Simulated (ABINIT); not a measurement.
# Ca3BiN (Pm-3m): G0W0 with ABINIT, start to end

Wanted: ground state, empty states, screening and self-energy for Ca3BiN (Pm-3m).

Main program and level: ABINIT 10.8.3; LDA and many-body steps on it, plane waves.

**1. The starting structure**

Symmetry: Pm-3m, No. 221, cubic system. The conventional cell has a = 4.888 Å, b = 4.888 Å, c = 4.888 Å, α = 90.00°, β = 90.00°, γ = 90.00°. Nearest to Ca lie 2 N at 2.44 Å. Bi has 12 Ca at 3.46 Å nearest. Nearest to N lie 6 Ca at 2.44 Å. Farther neighbours and most contacts between anions are not listed.

Structure file:

```cif
data_structure
_symmetry_space_group_name_H-M 'P 1'
_symmetry_Int_Tables_number 1
_cell_length_a 4.8884
_cell_length_b 4.8884
_cell_length_c 4.8884
_cell_angle_alpha 90.000
_cell_angle_beta 90.000
_cell_angle_gamma 90.000
_cell_volume 116.82
loop_
_atom_site_label
_atom_site_type_symbol
_atom_site_fract_x
_atom_site_fract_y
_atom_site_fract_z
_atom_site_occupancy
Ca1 Ca 0.00000 0.50000 0.50000 1
Ca2 Ca 0.50000 0.00000 0.50000 1
Ca3 Ca 0.50000 0.50000 0.00000 1
Bi4 Bi 0.00000 0.00000 0.00000 1
N5 N 0.50000 0.50000 0.50000 1
```

The cell and positions come from the Crystallography Open Database and are kept as given unless a step says otherwise. Spin-orbit coupling is left out unless a step names it.

**2. Ground state**

This step: ABINIT 10.8.3; DFT, LDA, plane waves, norm-conserving pseudopotentials.

The ground-state density comes first.

The input, run.abi:

```
acell 3*1.0 Angstrom
rprim 
  4.888400000000 0.000000000000 0.000000000000
  0.000000000000 4.888400000000 0.000000000000
  0.000000000000 0.000000000000 4.888400000000
ntypat 3
znucl 20 83 7
natom 5
typat 1 1 1 2 3
xred 
  0.000000000000 0.500000000000 0.500000000000
  0.500000000000 0.000000000000 0.500000000000
  0.500000000000 0.500000000000 0.000000000000
  0.000000000000 0.000000000000 0.000000000000
  0.500000000000 0.500000000000 0.500000000000
pp_dirpath "pseudos"
pseudos "Ca.upf, Bi.upf, N.upf"
ecut 36
ngkpt 4 4 4
nshiftk 1
shiftk 0 0 0
kptopt 1
chksymbreak 0
nband 35
occopt 1
tolvrs 1e-10
nstep 60
prtwf 0
optforces 0
optstress 0
indata_prefix "in"
outdata_prefix "out"
tmpdata_prefix "tmp"
```

Launch:

```bash
> OMP_NUM_THREADS=1 mpirun -n 4 abinit run.abi > log
```

Numbers of over 12 decimals in the logs are rounded to 6 here.

The log of the run:

```text
.Version 10.8.3 of ABINIT. v10.8.2 released Aug 2026.

 Symmetries : space group Pm -3 m (#221); Bravais cP (primitive cubic)
================================================================================
 Values of the parameters that define the memory need of the present run
     intxc =       0    ionmov =       0      iscf =       7    lmnmax =       6
     lnmax =       6     mgfft =      50  mpssoang =       3    mqgrid =    3001
     natom =       5  nloc_mem =       1    nspden =       1   nspinor =       1
    nsppol =       1      nsym =      48    n1xccc =    2501    ntypat =       3
    occopt =       1   xclevel =       1
-    mband =          35        mffmem =           1         mkmem =           3
       mpw =        8174          nfft =      125000          nkpt =          10
================================================================================
  Rough estimation (10% accuracy) of disk space for files :
================================================================================

--------------------------------------------------------------------------------
------------- Echo of variables that govern the present computation ------------
--------------------------------------------------------------------------------
 -outvars: echo values of preprocessed input variables --------
            acell      1.8897261259E+00  1.8897261259E+00  1.8897261259E+00 Bohr

      chksymbreak           0
             ecut      3.60000000E+01 Hartree
-          fftalg         312

              ixc       -1012
              kpt      0.00000000E+00  0.00000000E+00  0.00000000E+00
                       2.50000000E-01  0.00000000E+00  0.00000000E+00
                       5.00000000E-01  0.00000000E+00  0.00000000E+00
                       2.50000000E-01  2.50000000E-01  0.00000000E+00
                       5.00000000E-01  2.50000000E-01  0.00000000E+00
                       5.00000000E-01  5.00000000E-01  0.00000000E+00
                       2.50000000E-01  2.50000000E-01  2.50000000E-01
                       5.00000000E-01  2.50000000E-01  2.50000000E-01
                       5.00000000E-01  5.00000000E-01  2.50000000E-01
                       5.00000000E-01  5.00000000E-01  5.00000000E-01
         kptrlatt        4    0    0      0    4    0      0    0    4
          kptrlen      3.69509488E+01
P           mkmem           3
            natom           5
            nband          35
            ngfft          50      50      50
             nkpt          10
            nstep          60
             nsym          48
           ntypat           3
              occ      2.000000  2.000000  2.000000  2.000000  2.000000  2.000000
                       2.000000  2.000000  2.000000  2.000000  2.000000  2.000000
                       2.000000  2.000000  2.000000  2.000000  2.000000  2.000000
                       2.000000  2.000000  2.000000  2.000000  2.000000  2.000000
                       2.000000  2.000000  2.000000  2.000000  2.000000  0.000000
                       0.000000  0.000000  0.000000  0.000000  0.000000
        optforces           0
        optstress           0
            prtwf           0
            rprim      4.8884000000E+00  0.0000000000E+00  0.0000000000E+00
                       0.0000000000E+00  4.8884000000E+00  0.0000000000E+00
[...]
spgroup         221

           tolvrs      1.00000000E-10

             xred      0.0000000000E+00  5.0000000000E-01  5.0000000000E-01
[...]
znucl       20.00000   83.00000    7.00000

================================================================================

 chkinp: Checking input parameters for consistency.

================================================================================
== DATASET  1 ==================================================================
-   mpi_nproc: 4, omp_nthreads: 1 (-1 if OMP is not activated)

--- !DatasetInfo
iteration_state: {dtset: 1, }
dimensions: {natom: 5, nkpt: 10, mband: 35, nsppol: 1, nspinor: 1, nspden: 1, mpw: 8174, }
cutoff_energies: {ecut:  36.0, pawecutdg:  -1.0, }
electrons: {nelect:   5.80000000E+01, charge:   0.00000000E+00, occopt:   1.00000000E+00, tsmear:   1.00000000E-02, }

 Real(R)+Recip(G) space primitive vectors, cartesian coordinates (Bohr,Bohr^-1):
 R(1)=  9.2377372  0.0000000  0.0000000  G(1)=  0.1082516  0.0000000  0.0000000
 R(2)=  0.0000000  9.2377372  0.0000000  G(2)=  0.0000000  0.1082516  0.0000000
 R(3)=  0.0000000  0.0000000  9.2377372  G(3)=  0.0000000  0.0000000  0.1082516
 Unit cell volume ucvol=  7.8830959E+02 bohr^3
 Angles (23,13,12)=  9.00000000E+01  9.00000000E+01  9.00000000E+01 degrees

 getcut: wavevector=  0.0000  0.0000  0.0000  ngfft=  50  50  50
         ecut(hartree)=     36.000   => boxcut(ratio)=   2.00396

--- Pseudopotential description ------------------------------------------------
- Ca Generated using ONCVPSP code by D. R. Hamann
- 20.00000  10.00000  180309                  znucl, zion, pspdat
12 -1012 2 -1 1724                            pspcod,pspxc,lmax,lloc,mmax
     nproj     2     2     2
  pspatm : epsatm=   12.51424511
         --- l  ekb(1:nproj) -->
[...]
pspatm: atomic psp has been read  and splines computed

- Bi Generated using ONCVPSP code by D. R. Hamann
- 83.00000  23.00000  180309                  znucl, zion, pspdat
12 -1012 2 -1 1454                            pspcod,pspxc,lmax,lloc,mmax
     nproj     2     2     2
  pspatm : epsatm=   28.50282335
         --- l  ekb(1:nproj) -->
[...]
pspatm: atomic psp has been read  and splines computed

- N Generated using ONCVPSP code by D. R. Hamann
-  7.00000   5.00000  180309                  znucl, zion, pspdat
12 -1012 1 -1 1058                            pspcod,pspxc,lmax,lloc,mmax
     nproj     2     2     0
  pspatm : epsatm=    5.30777321
         --- l  ekb(1:nproj) -->
[...]
pspatm: atomic psp has been read  and splines computed

   4.13849325E+03                                ecore*ucvol(ha*bohr**3)
--------------------------------------------------------------------------------

_setup2: Arith. and geom. avg. npw (full set) are    8140.922    8140.890

================================================================================

--- !BeginCycle
iteration_state: {dtset: 1, }
solver: {iscf: 7, nstep: 60, nline: 4, wfoptalg: 0, }
tolerances: {tolvrs: 1.00E-10, }

     iter   Etot(hartree)      deltaE(h)  residm     vres2
 ETOT  1  -358.15220913909    -3.582E+02 1.402E-01 2.431E+03
 ETOT  2  -357.81587172027     3.363E-01 2.364E-02 3.715E+03
 ETOT  3  -358.72710403225    -9.112E-01 8.664E-03 2.914E+02
 ETOT  4  -358.77447674657    -4.737E-02 2.099E-03 3.410E+00
 ETOT  5  -358.77544828927    -9.715E-04 7.508E-04 4.591E-01
 ETOT  6  -358.77551134826    -6.306E-05 6.950E-04 3.167E-01
 ETOT  7  -358.77556397555    -5.263E-05 2.927E-04 4.876E-03
 ETOT  8  -358.77556446184    -4.863E-07 2.864E-04 2.155E-04
 ETOT  9  -358.77556451935    -5.751E-08 1.308E-04 7.453E-05
 ETOT 10  -358.77556452825    -8.901E-09 1.280E-04 4.620E-07
 ETOT 11  -358.77556452839    -1.348E-10 8.569E-05 3.957E-08
 ETOT 12  -358.77556452835     3.121E-11 6.419E-05 5.440E-09
 ETOT 13  -358.77556452839    -3.411E-11 6.739E-05 1.166E-10
 ETOT 14  -358.77556452838     7.958E-12 4.993E-05 8.739E-13

 At SCF step   14       vres2   =  8.74E-13 < tolvrs=  1.00E-10 =>converged.

--- !ResultsGS
iteration_state: {dtset: 1, }
comment   : Summary of ground state results
lattice_vectors:
- [  9.2377372,   0.0000000,   0.0000000, ]
- [  0.0000000,   9.2377372,   0.0000000, ]
- [  0.0000000,   0.0000000,   9.2377372, ]
lattice_lengths: [   9.23774,    9.23774,    9.23774, ]
lattice_angles: [ 90.000,  90.000,  90.000, ] # degrees, (23, 13, 12)
lattice_volume:   7.8830959E+02
convergence: {deltae:  7.958E-12, res2:  8.739E-13, residm:  4.993E-05, diffor:  0.000E+00, }
etotal    :  -3.58775565E+02
entropy   :   0.00000000E+00
fermie    :   2.57885090E-01
cartesian_stress_tensor: null
pressure_GPa: null
xred      :
- [  0.0000E+00,   5.0000E-01,   5.0000E-01, Ca]
- [  5.0000E-01,   0.0000E+00,   5.0000E-01, Ca]
- [  5.0000E-01,   5.0000E-01,   0.0000E+00, Ca]
- [  0.0000E+00,   0.0000E+00,   0.0000E+00, Bi]
- [  5.0000E-01,   5.0000E-01,   5.0000E-01,  N]
cartesian_forces: null
force_length_stats: {min: null, max: null, mean: null, }

 Integrated electronic density in atomic spheres:
 ------------------------------------------------
 Atom  Sphere_radius  Integrated_density
[...]
================================================================================

 ----iterations are completed or convergence reached----

 Mean square residual over all n,k,spin=   29.861E-08; max=  49.931E-06
 reduced coordinates (array xred) for    5 atoms
[...]
0.500000000000      0.000000000000      0.500000000000
       0.500000000000      0.500000000000      0.000000000000
       0.000000000000      0.000000000000      0.000000000000
       0.500000000000      0.500000000000      0.500000000000
 rms dE/dt=  0.0000E+00; max dE/dt=  0.0000E+00; dE/dt below (all hartree)
    1       0.000000000000      0.000000000000      0.000000000000
    2       0.000000000000      0.000000000000      0.000000000000
    3       0.000000000000      0.000000000000      0.000000000000
    4       0.000000000000      0.000000000000      0.000000000000
    5       0.000000000000      0.000000000000      0.000000000000

 cartesian coordinates (angstrom) at end:
    1      0.000000     2.444200     2.444200
    2      2.444200     0.000000     2.444200
    3      2.444200     2.444200     0.000000
    4      0.000000     0.000000     0.000000
    5      2.444200     2.444200     2.444200
 length scales=  1.889726125908  1.889726125908  1.889726125908 bohr
              =  1.000000000000  1.000000000000  1.000000000000 angstroms
 prteigrs : about to open file out_EIG
 Fermi (or HOMO) energy (hartree) =   0.25789   Average Vxc (hartree)=  -0.37356
 Eigenvalues (hartree) for nkpt=  10  k points:
 kpt#   1, nband= 35, wtk=  0.01563, kpt=  0.0000  0.0000  0.0000 (reduced coord)
  -5.34959   -3.06880   -3.06880   -3.06880   -1.21802   -1.21519   -1.21519   -0.54368
  -0.54368   -0.54368   -0.54351   -0.54351   -0.53631   -0.53631   -0.53631   -0.53076
  -0.53076   -0.53076   -0.52015   -0.52015   -0.52015   -0.18807   -0.12891    0.20243
   0.20243    0.20243    0.25789    0.25789    0.25789    0.27031    0.27031    0.29015
   0.31030    0.31030    0.31030
 prteigrs : prtvol=0 or 1, do not print more k-points.

--- !EnergyTerms
iteration_state     : {dtset: 1, }
comment             : Components of total free energy in Hartree
kinetic             :  1.11802157251294E+02
hartree             :  9.81561610173002E+01
xc                  : -6.03821656196172E+01
Ewald energy        : -2.05118935783875E+02
psp_core            :  5.24983244856430E+00
local_psp           : -3.29810249277986E+02
non_local_psp       :  2.13276354359392E+01
total_energy        : -3.58775564528381E+02
total_energy_eV     : -9.76278046200165E+03
band_energy         : -4.97065943278490E+01

== END DATASET(S) ==============================================================
================================================================================

 -outvars: echo values of variables after computation  --------
           etotal     -3.5877556453E+02
            nband          35
             nkpt          10
          spgroup         221
 [... the other variables as echoed above ...]

 Calculation completed.
```

It took 41 s on 4 MPI ranks of Arm Neoverse V2, shared host; peak memory 0.39 GiB; 2.7 min of CPU time.

This step gave:

```yaml
total_energy: -9762.7805 eV
gap: 0.3380 eV
k_of_the_valence_top: 0, 0, 0
k_of_the_conduction_bottom: 0, 0, 0
least_direct_gap: 0.3380 eV
```

The gap is direct, at Γ.

(Part 1 of 3 ends here.)

[Paths, hosts, dates, memory and timing lines, banners, echoed tables and standing remarks are left out of the program output.]

[Logs are printed without paths, hosts, clocks, repeated set-up lines and the standing remarks that a program may print on its own settings, such as how far it seeks lower states.]

[Runs of the session that timed out or met a known fault of the program may be left out.]

[Hosts, paths, dates, database ids (printed as entryN), source tags and the programs' standing remarks are cut or masked in the printed files.]

[G0W0 gaps are taken among the corrected bands and points alone; a level outside them can change the order at an edge.]

[Where the unnamed code stands beside ABINIT at settings called matched, ABINIT's density can come from a denser mesh and the files from another edition; pairs whose starting gaps differed by over 0.03 eV were left out, so agreement reads better than it is.]
